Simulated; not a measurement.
# Charge state −1 of Ge_Si in SiO2 (P3_121), part 2 of 2

Aim: the structure, spin and electronic states of Ge_Si in SiO2 (P3_121) with charge −1. The model is a cell of 72 host atoms with 1 Si taken out and 1 Ge put in.

Plane-wave PAW DFT, r2SCAN; relaxation and single points of a defect supercell at fixed charge in a uniform background.

So far: Set-up; Geometry, r2SCAN.

### 2. Geometry, r2SCAN (continued)

Level of this step: plane-wave PAW DFT, r2SCAN; relaxation of all atoms of a defect supercell at fixed charge in a uniform background; PAW set soft_1.

The steps of the relaxation:

```csv
step,energy less that of the first step (eV),largest force component (eV/Å)
1,0.0000,9.5332
2,-2.5458,4.0460
3,-4.2811,1.6836
4,-4.9185,0.4180
5,-5.0024,0.3625
6,-5.0678,0.7103
7,-5.0727,0.9127
8,-5.1560,1.2170
9,-5.2775,0.5840
10,-5.3030,0.2342
11,-5.3364,0.0845
12,-5.3378,0.0483
13,-5.3387,0.0123
```

The atoms that moved most (Å, from the sites as typed, ahead of the random displacement, the mean shift of all atoms taken out):

```csv
atom,dx,dy,dz,length
O4,0.107,0.306,-0.553,0.641
O16,0.205,0.241,0.552,0.636
O6,-0.259,0.085,-0.165,0.319
O17,0.199,-0.182,0.166,0.317
Ge10,-0.122,-0.213,-0.001,0.245
Si2,0.000,0.071,-0.169,0.183
Si12,0.059,0.033,0.169,0.182
O9,0.100,-0.042,0.097,0.146
```

The largest force component ends at 0.0123 eV/Å, within the tolerance of 0.02 eV/Å. The energy fell by 5.34 eV, counted from the randomly displaced start.

Neighbours of Ge10 at the end:

```csv
atom,distance (Å)
O14,1.814
O9,1.814
O4,1.884
O16,1.884
Si2,3.060
Si12,3.061
Si38,3.135
Si30,3.136
```

### 3. Single point on the relaxed structure

The relaxed structure is kept and the sampling changed to a 2×2×2 shifted mesh. This run also reports how far each state near the gap is spread, and the spin density at the nuclei.

The sampling is now a 2×2×2 shifted mesh.

qm1_M1.point/input.yaml

```yaml
crystal:
  checkpoint: "../qm1_M1.relax.run"
  host: checkpoint
total_charge: -1
basis:
  ecutwfc: 500
  xc_grid: 2
hamiltonian:
  xc: r2scan
  pseudopotentials: { kind: paw, paw: { folder: soft_1 } }
kpoints:
  mp_grid: { grid: [2, 2, 2], shift: [0.5, 0.5, 0.5] }
magnetization:
  spin_polarized: true
  initial_magnetization: 1
  spin_locking: { lock_magnetization: hard }
scf:
  occupations: { method: fermi_dirac, width: 0.01 }
  max_iter: 100
output:
  forces: true
  eigenvalues: true
  charged_corrections:
    epsilon: [2.49, 2.49, 2.52]
    static_epsilon: [4.64, 4.64, 4.86]
    defect_position: [0.265514, 0.265514, 0.5]
  eigenstates: { localisation: true }
  populations: true
  efg: {}
  band_densities: [{ bands: [v1, v1] }, { bands: [c1, c1] }]
  write_density: true
  write_potential: true
  volumetric_format: npy
  elf: true
checkpoint:
  read: "../qm1_M1.relax.run"
  write: "../qm1_M1.point.run"
  compress: false
  write_wavefunctions: false
  write_every: 100000
```

The run is started by

```
$ dft run input.yaml --threads 8 --pin off --max-ram 22609MiB --backend cpu --events-out ev --progress --plain --runs-dir out
```

Numbers of over 12 decimals in the logs are rounded to 6 here.

The log of the run:

```text
[...]
crystal.checkpoint: the structure is that of <dir>, a `relax` run, at its step 13: its result, under r2scan at a charge of -1 e; 72 atoms read, 0 with a starting moment; crystal.structure_sha256 for this input is
[...]
Crystal: 72 atoms, lattice volume = 908.797 Å³
Basis set: ecut = 500 eV, 23025 PW (Γ), exchange–correlation on 144×144×160 points (8 copies of the dense FFT grid, shifted against one another)
Bands: 270, of which v1, the nominal top of the filled ones, is band 198 counted from 1 (197 counted from 0)
Symmetry: 1 space group operations
[...]
k-points: 4 of 8 (time reversal used)
[...]
Stability of the state it starts from, as read at its close in the collinear treatment: not read, because the mixer in use, unlike msr1, does not test its closes by its own steps (another_mixer); its run was given moments
Starting moments: Σ|m| = 1 μB on 72 of 72 sites; this step starts from the density that it was given
[...]
SCF iter   6: F=-46374.402345 eV  HF=-46374.402345 eV  |F-HF|=1.16e-10  |Δ(HF+E_count)|=   1.87e-8  Δρ=1.53e-6 (↑1.48e-6 ↓1.53e-6)  dr2=7.28e-8  dr2_τ=6.20e-10  dr2_m=2.66e-10  M=1.000 μB ∫|m|=1.142 μB  ethr=2.53e-11  ⟨swp⟩=12.0  Hψ=14093  notcnv=0
SCF 1 converged in 6 iterations: F = -46374.402345 eV  dr2 = 7.28e-8
[...]
this state was not tested for a lower state beside it, because the mixer in use, unlike msr1, does not test its closes by its own steps (another_mixer; see scf.mixing.algorithm and scf.lower_state_search)
SCF converged after 6 iterations
Magnetization: 1.0000 μB (198.0000 up, 197.0000 down)
Absolute magnetization: 1.1102 μB (∫|ρ↑−ρ↓|, with the PAW one-centre terms)
[...]
Per-site moments (μB) at R_I (Å): [(-2.1563314624940934e-6, 0.663856), (0.000293542, 0.655464), (-5.546485536478955e-6, 0.662100), [... 69 left out ...]
Free energy (F): -46374.402345 eV
[...]
Internal energy: -46374.402345 eV  (E = F + TS)
E sigma→0 (E₀):  -46374.402345 eV
Fermi energy:    7.095772 (↑ 7.748909, ↓ 5.266306) eV
[...]
--- Forces (eV/Å), atoms counted from 1 ---
  atom   1  Si    -0.00208655    -0.00542281     0.00125044
  atom   2  Si    -0.00506967    -0.00224022    -0.00335207
  [... 1 atom left out ...]
  atom   4  O      0.01194152    -0.01391703     0.03037069
  [... 4 atoms left out ...]
  atom   9  O     -0.00259986    -0.00164434     0.00401385
  atom  10  Ge     0.00252193    -0.00191083    -0.00135182
  [... 1 atom left out ...]
  atom  12  Si     0.00383586    -0.00380375     0.00469137
  [... 1 atom left out ...]
  atom  14  O     -0.00026255     0.00407605    -0.00271918
  [... 1 atom left out ...]
  atom  16  O     -0.01178523     0.00594089    -0.03064793
  [... 13 atoms left out ...]
  atom  30  Si    -0.00074318    -0.00298453     0.00414901
  [... 7 atoms left out ...]
  atom  38  Si    -0.00142751    -0.00007867    -0.00204206
  [... 6 atoms left out ...]
  atom  45  O      0.00005055    -0.00128477     0.00061435
  [... 27 atoms left out ...]
  max |Σ_I F_I| component: 9.55e-4 eV/Å
--- PAW observables at the nuclei: V_zz in 10²¹ V/m², potentials from the cell's mean, atoms counted from 1 ---
  [... 2 lines on atoms farther from the defect left out ...]
  atom   2  Si V_zz =    -2.725086   η = 0.2473   by run symmetry: allowed
            electrostatic potential = -1354.754594 V   contact ρ = 12846.040531 e/Å³   contact ρ_s (e/Å³): all electrons -0.021556, valence -0.020513
  [... 2 lines on atoms farther from the defect left out ...]
  atom   4  O  V_zz =    +6.627892   η = 0.9224   by run symmetry: allowed
[...]
atom   9  O  V_zz =    +9.326624   η = 0.4510   by run symmetry: allowed
[...]
atom  10  Ge V_zz =    +6.017149   η = 0.8456   by run symmetry: allowed
[...]
atom  12  Si V_zz =    -2.728845   η = 0.2498   by run symmetry: allowed
[...]
atom  14  O  V_zz =    +9.337721   η = 0.4486   by run symmetry: allowed
[...]
atom  16  O  V_zz =    +6.627468   η = 0.9195   by run symmetry: allowed
[...]
atom  30  Si V_zz =    -2.255393   η = 0.5180   by run symmetry: allowed
[...]
atom  38  Si V_zz =    -2.250738   η = 0.5193   by run symmetry: allowed
[...]
atom  45  O  V_zz =    +9.247355   η = 0.1462   by run symmetry: allowed
[...]
F Makov-Payne    = n/a  (the rows are of the electrons' constant alone; dft place-levels tells what screens the charge)
[...]
--- Band table (eV; the first three rows and the last of 8) ---
[...]
[... further k-points left out ...]
--- Löwdin populations: 72 sites ---
  site symbol       q [e]    m [muB]
     0     Si      2.2039     0.0003
     1     Si      2.2459     0.0011
  [... 1 atom left out ...]
     3      O      6.7731     0.1630
  [... 4 atoms left out ...]
     8      O      6.7689     0.0257
     9     Ge     12.8189     0.5374
  [... 1 atom left out ...]
    11     Si      2.2459     0.0011
  [... 1 atom left out ...]
    13      O      6.7690     0.0252
  [... 1 atom left out ...]
    15      O      6.7733     0.1630
  [... 13 atoms left out ...]
    29     Si      2.2332     0.0055
  [... 7 atoms left out ...]
    37     Si      2.2332     0.0055
  [... 6 atoms left out ...]
    44      O      6.7942     0.0002
  [... 27 atoms left out ...]
  spilling = 0.013260 (of n_electrons = 395.000000)
--- Band densities, each state counted as filled ---
  window                                       electrons  max residual (eV)  cut levels
  bands: [v1, v1]                    1.000000 + 1.000000             2.9e-4           0
  bands: [c1, c1]                    1.000000 + 1.000000             2.7e-4           0
```

Elapsed: 2.5 min, on 8 threads of Arm Neoverse V2, shared host; peak memory 10 GiB.

In the SCF lines HF is the Harris–Foulkes energy and dr2 the Hartree energy of the density residual, in eV; the loop may stop once dr2 is under the threshold and the program's other checks hold. Hψ counts applications of the Hamiltonian.

Under r2SCAN at a 2×2×2 shifted mesh the largest force component on this structure is 0.03 eV/Å.

States next to the filling edge at the first k-point, on the run's own zero (eigenstates.tsv). The participation number counts the atoms that a state is spread over, of 72; bands count from 0.

```csv
spin,band,energy (eV),occupation,participation,largest share on,share
down,191,2.062,1.00,15.6,O14,0.19
down,192,2.092,1.00,12.3,O9,0.20
down,193,2.236,1.00,10.3,O14,0.17
down,194,2.306,1.00,10.3,O16,0.18
down,195,2.454,1.00,6.8,O4,0.25
down,196,2.635,1.00,6.4,O16,0.24
down,197,7.928,0.00,4.6,Ge10,0.40
down,198,9.589,0.00,60.0,O61,0.03
down,199,10.182,0.00,57.3,O45,0.03
down,200,10.318,0.00,51.1,O5,0.04
down,201,10.539,0.00,49.2,O67,0.05
up,192,2.041,1.00,22.1,O9,0.13
up,193,2.151,1.00,7.8,O4,0.29
up,194,2.164,1.00,8.6,O16,0.26
up,195,2.361,1.00,8.4,O4,0.18
up,196,2.545,1.00,7.0,O14,0.19
up,197,6.311,1.00,4.0,Ge10,0.42
up,198,9.557,0.00,61.3,O61,0.03
up,199,10.061,0.00,32.8,Ge10,0.12
up,200,10.293,0.00,51.1,O13,0.04
up,201,10.503,0.00,49.9,O67,0.05
up,202,10.657,0.00,21.4,Ge10,0.18
```

Under r2SCAN at the first k-point of a 2×2×2 shifted mesh, the highest filled state is spin up, spread over 4 of 72 atoms, and the lowest empty one, 1.62 eV above it, is spin down, spread over 5 of 72 atoms.

Valence electrons by atom (Löwdin), nearest atoms first, with the excess over far atoms of the same element, which can also hold differences between inequivalent host sites (the log counts sites from 0):

```csv
atom,distance from the centre (Å),electrons,excess
Ge10,0.25,12.819,-
O14,1.66,6.769,-0.027
O9,1.67,6.769,-0.027
O4,1.95,6.773,-0.023
O16,1.95,6.773,-0.023
Si30,3.04,2.233,0.027
Si38,3.05,2.233,0.027
Si2,3.16,2.246,0.040
```

The largest moments in the atoms' spheres: O16 0.14, O4 0.14, Ge10 0.11, O9 0.03, O14 0.03, O6 0.01 μB.

Contact couplings A = (2/3) μ0 ge μB gN μN ρs / (2S h), for each element's most abundant magnetic isotope:

```csv
atom,isotope,distance from the centre (Å),contact spin density (e/Å³),A (MHz)
Ge10,73Ge,0.25,33.7,-781.6
O16,17O,1.95,1.79,-160.4
O4,17O,1.95,1.78,-160.2
O9,17O,1.67,0.416,-37.4
O14,17O,1.66,0.411,-36.9
O6,17O,4.21,0.0745,-6.7
O17,17O,4.22,0.0745,-6.7
O63,17O,4.23,0.0514,-4.6
O68,17O,4.22,0.0511,-4.6
Si2,29Si,3.16,-0.0216,2.8
```

Spin density in the ac plane at fractional y = 0.266, through the centre, with atoms of Si and O and Ge within 0.45 Å of it.

Ten even steps from '_' (-0.05 e/Å³) to '@' (0.16 e/Å³), each cell a mean:
```
::::::::::::::::::::::::::::::::::::::::::::::::::::::::
::::::::::::::::::::::::::::::::::::::::::::::::::::::::
::::::::::::::::::::::::::::::::::::::::::::::::::::::::
::::::::::::::::::::::::::::::::::::::::::::::::::::::::
::::::::::::::::::::::::::::::::::::::::::::::::::::::::
::::::::::::::::::::::::::::::::::::::::::::::::::::::::
::::::::::::::::::::::::::::::::::::::::::::::::::::::::
::::::::::::::::::::::::::::::::::::::::::::::::::::::::
::::::::::::::::::::::::::::::::::::::::::::::::::::::::
::::::::----::::::::::::::::::::::::::::::::::::::::::::
::::::--==++==----::::::::::::::::::::::::::::::::::::::
::::----++**::__::::::::::::::::::::::::::::::::::::::::
::::::--==++--::::::--++==::::::::::::::::::::::::::::::
::::::::::::::::::::--++--::::::::::::::::::::::::::::::
::::::--##@@==::::::::::::::::::::::::::::::::::::::::::
::::::::##@@==::::::::::::::::::::::::::::::::::::::::::
::::--==%%##--::::::::::::::::::::::::::::::::::::::::::
::::----==--::::::::::::::::::::::::::::::::::::::::::::
::::::::::::::::::::::::::::::::::::::::::::::::::::::::
::::::::::::::::::::::::::::::::::::::::::::::::::::::::
::::::::::::::::::::::::::::::::::::::::::::::::::::::::
::::::::::::::::::::::::::::::::::::::::::::::::::::::::
::::::::::::::::::::::::::::::::::::::::::::::::::::::::
::::::::::::::::::::::::::::::::::::::::::::::::::::::::
```
Columns run along a (9.8 Å), rows up along c (10.8 Å). Atoms in or near the plane, at fractional coordinates: Si at (0.27, 0.00), Si at (0.00, 0.32), O at (0.16, 0.34), O at (0.44, 0.45), Ge at (0.24, 0.50), Si at (0.00, 0.83), O at (0.43, 0.94), Si at (0.77, 0.00), Si at (0.50, 0.34), O at (0.93, 0.44), Si at (0.77, 0.49), Si at (0.50, 0.83), O at (0.93, 0.94).

ELF in the ac plane at fractional y = 0.266, through the centre, with atoms of Si and O and Ge within 0.45 Å of it. It is the smooth field of the valence electrons, not physical close to the nuclei.

Ten even steps from '0' (0.01) to '9' (0.84), each cell a mean:
```
5125774228989951257752289899
6258998438977962589995289789
4279999415899942799995148999
2258997301577411478984014663
3323442000011244323441000111
7752000011002689730000000024
8863002565102799851000000025
6641004788401588740001100014
3210002577400144300002220001
0000111233100000000012331000
0002332221134410000112211222
4002431113689961001112226888
7201332125987972135642279889
7213554225877972378995279769
6268898512799842699996148999
2279779820355321489995114675
2258899830011233235663000111
5324687410002588520000000124
7631111000002688630000000136
7530000010001577520001100036
4310001232000133100012320013
0000011343100000000123431000
0000111221122200001112212232
3001221323788730012213237887
```
Columns run along a (9.8 Å), rows up along c (10.8 Å). Atoms in or near the plane, at fractional coordinates: Si at (0.27, 0.00), Si at (0.00, 0.32), O at (0.16, 0.34), O at (0.44, 0.45), Ge at (0.24, 0.50), Si at (0.00, 0.83), O at (0.43, 0.94), Si at (0.77, 0.00), Si at (0.50, 0.34), O at (0.93, 0.44), Si at (0.77, 0.49), Si at (0.50, 0.83), O at (0.93, 0.94).

Electrostatic potential energy in the ac plane at fractional y = 0.266, through the centre, with atoms of Si and O and Ge within 0.45 Å of it. With pseudopotentials it is smooth inside the atoms' cores, unlike the true potential.

Values in eV, 13 rows by 16 columns, each cell a mean:
```
  4   5  -5 -18 -22 -18 -29 -17   4   5  -4 -18 -22 -16 -29 -18
-23 -14 -16  -3   5   5  -9 -21 -24 -13 -15  -7   5   6  -7 -22
-24 -14   6  10  10   9   5 -15 -25 -13   5   9  10   8   3 -19
  1   5   9  10  10  10   9   6  -1   4   9   9  10   9   8   5
 10   9   9   8   8   9  11  10  10   9   9   8   8   8   9  10
 10   9   4  -8 -10  -1   9  10  11   9   6  -5 -15  -6   6  10
  9   8  -1 -15 -14 -12 -15 -11   8   8   3 -22 -18 -24 -13  -5
 -4   3  -2  -9  -5   1 -18 -24 -12  -2 -11 -14 -12  -6 -24 -24
-22 -20 -28 -23   7   9   3 -23 -25 -20  -4   2   8   8   2 -23
-20  -7   3   6  11  10   7  -3 -12  -1   7  10  10   9   5 -12
  6   8   9  10  10  10   9   9   7   8   9   9   9   9   9   7
 10   9   8   4   0   4   8  10  10   9   7   3  -1   4   8  10
 10   9   2 -21 -21 -17   3   9  10   8   3 -21 -20 -19   2   8
```
Columns run along a (9.8 Å; values clipped at the 3rd and 97th percentile), rows up along c (10.8 Å). Atoms in or near the plane, at fractional coordinates: Si at (0.27, 0.00), Si at (0.00, 0.32), O at (0.16, 0.34), O at (0.44, 0.45), Ge at (0.24, 0.50), Si at (0.00, 0.83), O at (0.43, 0.94), Si at (0.77, 0.00), Si at (0.50, 0.34), O at (0.93, 0.44), Si at (0.77, 0.49), Si at (0.50, 0.83), O at (0.93, 0.94).

From the caveats of place-levels on the r2SCAN run of this state at a 2×2×2 shifted mesh, each cut to its opening words:

- charge −1 (1 μB): its alignment with the host at atomic sites is doubtful: the mean over the far sites moves by -0.0657 eV from their farther parts to their nearer, more than [...]
- charge −1 (1 μB): flagged: stability check not made

### 4. Summary of results

```yaml
charge: −1
total_moment: 1.00 μB, locked in the input
energy_gained_in_the_first_finished_relaxation_of_this_state_as_set_up: 5.34 eV, from the randomly displaced start
largest_displacement_from_the_ideal_sites: 0.64 Å
neighbours_of_ge10: O 1.81, O 1.81, O 1.88, O 1.88, Si 3.06, Si 3.06 Å
correction_by_place_levels_image_charge_and_alignment_r2scan: 0.31 eV
move_of_ge10_off_its_site: 0.25 Å
highest_filled_state_at_the_first_k_point: spin up, spread over 4 of 72 atoms
lowest_empty_state_at_the_first_k_point: 1.62 eV above it, spin down, spread over 5 of 72 atoms
largest_contact_hyperfine_coupling: -782 MHz (73Ge, Ge10)
```

In words: At charge −1 the cell relaxes by 5.34 eV from its start (a figure that depends in part on that start) in its first finished relaxation; after the last one (r2SCAN) atoms stand up to 0.64 Å from the ideal sites; at the first k-point the highest filled state is spread over 4 of 72 atoms and the lowest empty one lies 1.62 eV above it. place-levels (r2SCAN) holds charge −1 at 1 μB, and puts (0/−1) at 6.24 eV above the valence top, with a gap of 6.60 eV. The energy fell by 5.339 eV from the randomly displaced start; against the sites as typed, O4 ends farthest off, by 0.64 Å, once the mean shift is taken out. Against a neutral run at the same places, place-levels reads the difference in charge as narrow (1.22 Å where it is widest against the cell, wide from 1.88 Å); the carrier so read can be that of either run. What this leaves open: r2SCAN makes the gap too small and tends to spread out bound carriers.

[Logs are printed without paths, hosts, clocks, repeated set-up lines and the standing remarks that a program may print on its own settings, such as how far it seeks lower states.]

[Hosts, paths, dates, database ids (printed as entryN), source tags and the programs' standing remarks are cut or masked in the printed files.]

[A defect's name tells the site on which it was built; relaxed atoms can leave that site.]

[For some hosts the program warned that the k-mesh of the response run may be too coarse for force constants and the static dielectric constant; such warnings are not shown here.]
